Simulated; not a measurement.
# Collinear magnetic orders of Fe2As, part 2 of 2

Wanted: the moments of Fe2As and the energy of each order that was tried.

Plane-wave spin-polarised DFT; first run at PBE; each input names its own settings.

So far, largest site moment (μB): step 2 (start 1: ferro ++++) 2.32; step 3 (run 2 (antiferro q=(0,1/2,0) +−+−+−−+)) 2.36; step 4 (run 3 (antiferro q=(0,1/2,0) +−+−+−+−)) 2.29; step 5 (order 4, typed as antiferro q=(0,1/2,0) +−+−−+−+) 2.32.

The database entry behind the starting cell is an old determination (1935), so it need not match the best structure at ambient conditions.

In doubt: couplings from runs with rigid moments are approximate, which bears on exchange couplings and what follows from them.

### 6. Order 5, typed as antiferro q=(0,0,1/2) +−−++−+−

Level of this step: PBE; plane-wave spin-polarised DFT, collinear, default PAW files, self-consistent single point.

This order needs a doubled cell of 12 atoms.

This run holds the same structure in another cell (b 7.254 → 3.627 Å, c 5.973 → 11.946 Å).

input.yaml reads:

```yaml
crystal:
  lattice:
    - [3.627, 0.0, 0.0]
    - [0.0, 3.627, 0.0]
    - [0.0, 0.0, 11.946]
  atoms:
    - { symbol: Fe, position: [0.0, 0.0, 0.0], spin: 2.8 }
    - { symbol: Fe, position: [0.0, 0.0, 0.5], spin: -2.8 }
    - { symbol: Fe, position: [0.5, 0.5, 0.0], spin: -2.8 }
    - { symbol: Fe, position: [0.5, 0.5, 0.5], spin: 2.8 }
    - { symbol: Fe, position: [0.0, 0.5, 0.165], spin: 2.8 }
    - { symbol: Fe, position: [0.0, 0.5, 0.665], spin: -2.8 }
    - { symbol: Fe, position: [0.5, 0.0, 0.335], spin: 2.8 }
    - { symbol: Fe, position: [0.5, 0.0, 0.835], spin: -2.8 }
    - { symbol: As, position: [0.0, 0.5, 0.3675] }
    - { symbol: As, position: [0.0, 0.5, 0.8675] }
    - { symbol: As, position: [0.5, 0.0, 0.1325] }
    - { symbol: As, position: [0.5, 0.0, 0.6325] }
magnetization:
  spin_polarized: true
kpoints:
  mp_grid: { grid: [12, 12, 4] }
hamiltonian:
  xc: pbe
scf:
  occupations: { method: fermi_dirac, width: 0.1 }
  lower_state_search: "off"
checkpoint:
  write: ground.run
  compress: false
  write_wavefunctions: false
  write_every: 100000
```

Launch:

```bash
$ dft run input.yaml --threads 4 --pin off --max-ram 8192MiB --backend cpu --events-out ev --progress --plain --runs-dir out
```

Numbers of over 12 decimals in the logs are rounded to 6 here.

Output:

```text
[...]
Crystal: 12 atoms, lattice volume = 157.151 Å³
Basis set: ecut = 420 eV, 3063 PW (Γ)
Bands: 127, of which v1, the nominal top of the filled ones, is band 94 counted from 1 (93 counted from 0)
Symmetry: 8 space group operations
[...]
k-points: 147 of 576
[...]
Starting moments: Σ|m| = 22.4 μB on 8 of 12 sites
[...]
Free energy (F): -55268.388323 eV
[...]
Internal energy: -55267.726177 eV  (E = F + TS)
E sigma→0 (E₀):  -55268.057250 eV
Entropy (-TS):   -0.662146 eV (-55.179 meV/atom)
Fermi energy:    17.258816 eV
[...]
[key lines of the parts left out:]
SCF converged after 26 iterations
Magnetization: 0.0000 μB (94.0000 up, 94.0000 down)
```

Run time: 1.8 min. Hardware: 4 threads of Arm Neoverse V1, shared host; peak memory 3.1 GiB.

The run ends antiferromagnetic, with moments up to 2.36 μB, 69.3 meV an atom above the first run in free energy.

### 7. Run 6 (antiferro q=(0,0,1/2) +−+−−++−)

This order needs a doubled cell of 12 atoms.

input.yaml, the sections that differ from step 6:

```yaml
crystal:
  lattice:
    - [3.627, 0.0, 0.0]
    - [0.0, 3.627, 0.0]
    - [0.0, 0.0, 11.946]
  atoms:
    - { symbol: Fe, position: [0.0, 0.0, 0.0], spin: 2.8 }
    - { symbol: Fe, position: [0.0, 0.0, 0.5], spin: -2.8 }
    - { symbol: Fe, position: [0.5, 0.5, 0.0], spin: 2.8 }
    - { symbol: Fe, position: [0.5, 0.5, 0.5], spin: -2.8 }
    - { symbol: Fe, position: [0.0, 0.5, 0.165], spin: -2.8 }
    - { symbol: Fe, position: [0.0, 0.5, 0.665], spin: 2.8 }
    - { symbol: Fe, position: [0.5, 0.0, 0.335], spin: 2.8 }
    - { symbol: Fe, position: [0.5, 0.0, 0.835], spin: -2.8 }
    - { symbol: As, position: [0.0, 0.5, 0.3675] }
    - { symbol: As, position: [0.0, 0.5, 0.8675] }
    - { symbol: As, position: [0.5, 0.0, 0.1325] }
    - { symbol: As, position: [0.5, 0.0, 0.6325] }
# magnetization, kpoints, hamiltonian, scf, checkpoint: as in step 6
```

Output:

```text
Engine: dft, aarch64-unknown-linux-gnu
Pseudopotentials: kind: paw
Pseudopotential: Fe, paw, valence charge 16, recommended cutoff 420 eV (normal), Fe.paw
Pseudopotential: As, paw, valence charge 15, recommended cutoff 420 eV (normal), As.paw
Functional definition: PBE
  parameter kappa = 0.804
  parameter beta = 0.066725
  exchange = pbe_x(kappa = kappa, mu = beta*pi^2/3)
  correlation = pbe_c(beta = beta)
Crystal: 12 atoms, lattice volume = 157.151 Å³
Basis set: ecut = 420 eV, 3063 PW (Γ)
[...]
Mixer restart at iter 69: flushing history
iteration 69: the SCF's residuals had fallen too slowly under its mixing. It goes on by minimising its free energy, and can end on another state than longer mixing would; under `scf.algorithm: density_mixing` no SCF does so, but by `scf.convergence.dm_fallback`
SCF iter  70: F=—  HF=-55269.303352 eV  |F-HF|=—  |Δ(HF+E_count)|=   5.42e-1  Δρ=5.50e-3 (↑5.50e-3 ↓5.50e-3)  dr2=6.11e-2  dr2_m=3.17e-2  M=0.000 μB ∫|m|=14.955 μB  ethr=5.32e-7  ⟨swp⟩=6.0  Hψ=89765  notcnv=0
```

Wall time 5.6 min (4 threads); peak memory 5.1 GiB.

Residual by cycle:

cycle, log10 residual and a bar from the least value:
```
        1        1.7 ##############################
        7       -2.2 
       14       -1.7 ####
       20       -0.7 ###########
       26       -0.9 ##########
       32       -0.7 ###########
       39       -0.8 ###########
       45       -0.6 ############
       51       -0.8 ##########
       57       -0.7 ###########
       64       -0.1 ################
       70       -1.2 #######
```

The run was cut off at its time limit.

After 70 cycles the residual stands at 0.061.

### 8. Ranking

Lowest of the starts tried; no proof of the ground state. Ranking, by row:

| typed order | final state | order kept | energy over the lowest (meV an atom) | energy (meV a magnetic atom) | largest moment (μB) | net moment (μB a cell) | atoms |
| --- | --- | --- | --- | --- | --- | --- | --- |
| ferro ++++ | ferromagnetic | yes | 0 | 0 | 2.318 | 6.657 | 6 |
| antiferro q=(0,1/2,0) +-+-+--+ | antiferromagnetic | yes | 31.78 | 47.67 | 2.362 | 0 | 12 |
| antiferro q=(0,1/2,0) +-+-+-+- | antiferromagnetic | yes | 36.43 | 54.65 | 2.291 | 0 | 12 |
| antiferro q=(0,1/2,0) +-+--+-+ | antiferromagnetic | yes | 45.72 | 68.58 | 2.319 | 0 | 12 |
| antiferro q=(0,0,1/2) +--++-+- | antiferromagnetic | yes | 69.31 | 104 | 2.356 | 0 | 12 |

### 9. Check by the couplings

Couplings from a run on the lowest state (rigid moments), the nearest shells, then any above a tenth of the largest J:

| pair | distance (Å) | mean J (meV) | range within the shell (meV) |
| --- | --- | --- | --- |
| Fe–Fe | 2.56 | 8.03 | 0 |
| Fe–Fe | 2.68 | 3.50 | 0 |
| Fe–Fe | 3.27 | -3.22 | 0 |
| Fe–Fe | 3.63 | -0.234 | 3.0 |
| Fe–Fe | 4.39 | -2.67 | 0 |
| Fe–Fe | 4.51 | 0.973 | 0 |
| Fe–Fe | 4.70 | 8.90 | 0 |
| Fe–Fe | 5.13 | 0.499 | 4.9 |
| Fe–Fe | 6.96 | 1.73 | 0 |

With E = −Σ J e·e over ordered pairs, summed pair by pair out to 7.69 Å, the orders cost (meV a magnetic atom):

| typed order | self-consistent | from the couplings |
| --- | --- | --- |
| ferro ++++ | 0.0 | 0.0 |
| antiferro q=(0,1/2,0) +-+-+--+ | 47.7 | 54.1 |
| antiferro q=(0,1/2,0) +-+-+-+- | 54.6 | 56.4 |
| antiferro q=(0,1/2,0) +-+--+-+ | 68.6 | 51.8 |
| antiferro q=(0,0,1/2) +--++-+- | 104.0 | 100.8 |

### 10. Results

```yaml
lowest_state_found: ferromagnetic (typed ferro ++++)
largest_site_moment_in_that_state: 2.32 μB
net_moment_a_cell_in_that_state: 6.66 μB
next_state: antiferromagnetic, 47.7 meV a magnetic atom higher
```

What this shows: Of the runs that finished, the ferromagnetic state from the start «ferro ++++» lies lowest, with moments up to 2.32 μB, 48 meV a magnetic atom below the next, an antiferromagnetic state. A coupling run on the lowest state with moments reads a negative rotation (-62 meV a cell at q = (0.00, 0.00, -0.50) of its cell, a point of a coarse mesh), so another order, collinear or not, may lie lower; for orders in the ranking the self-consistent energies outweigh this reading. The couplings rank the orders otherwise than the self-consistent runs; why was not tested. Not in the ranking, since the run did not finish: «antiferro q=(0,0,1/2) +−+−−++−».

What this leaves open: Only free energies at a smearing of 0.1 eV are compared; with states at the Fermi level the differences shift at zero width. Only 5 distinct end states were reached, which is no proof of the ground state: further patterns and wavevectors are not in the ranking. The cell is a database entry; whether it is the phase that this substance takes at low temperature was not checked, so the results belong to this structure alone. The program's own search for lower states was off in the run that this rests on.

[Logs and program files are shortened in this print: banners, set-up blocks, solver, clock and traceback lines can be left out without a mark of their own.]

[Logs are printed without paths, hosts, clocks, repeated set-up lines and the standing remarks that a program may print on its own settings, such as how far it seeks lower states.]

[Hosts, paths, dates, database ids (printed as entryN), source tags and the programs' standing remarks are cut or masked in the printed files.]

[Where a cell is said to come from a database of computed structures, the database is the Materials Project.]
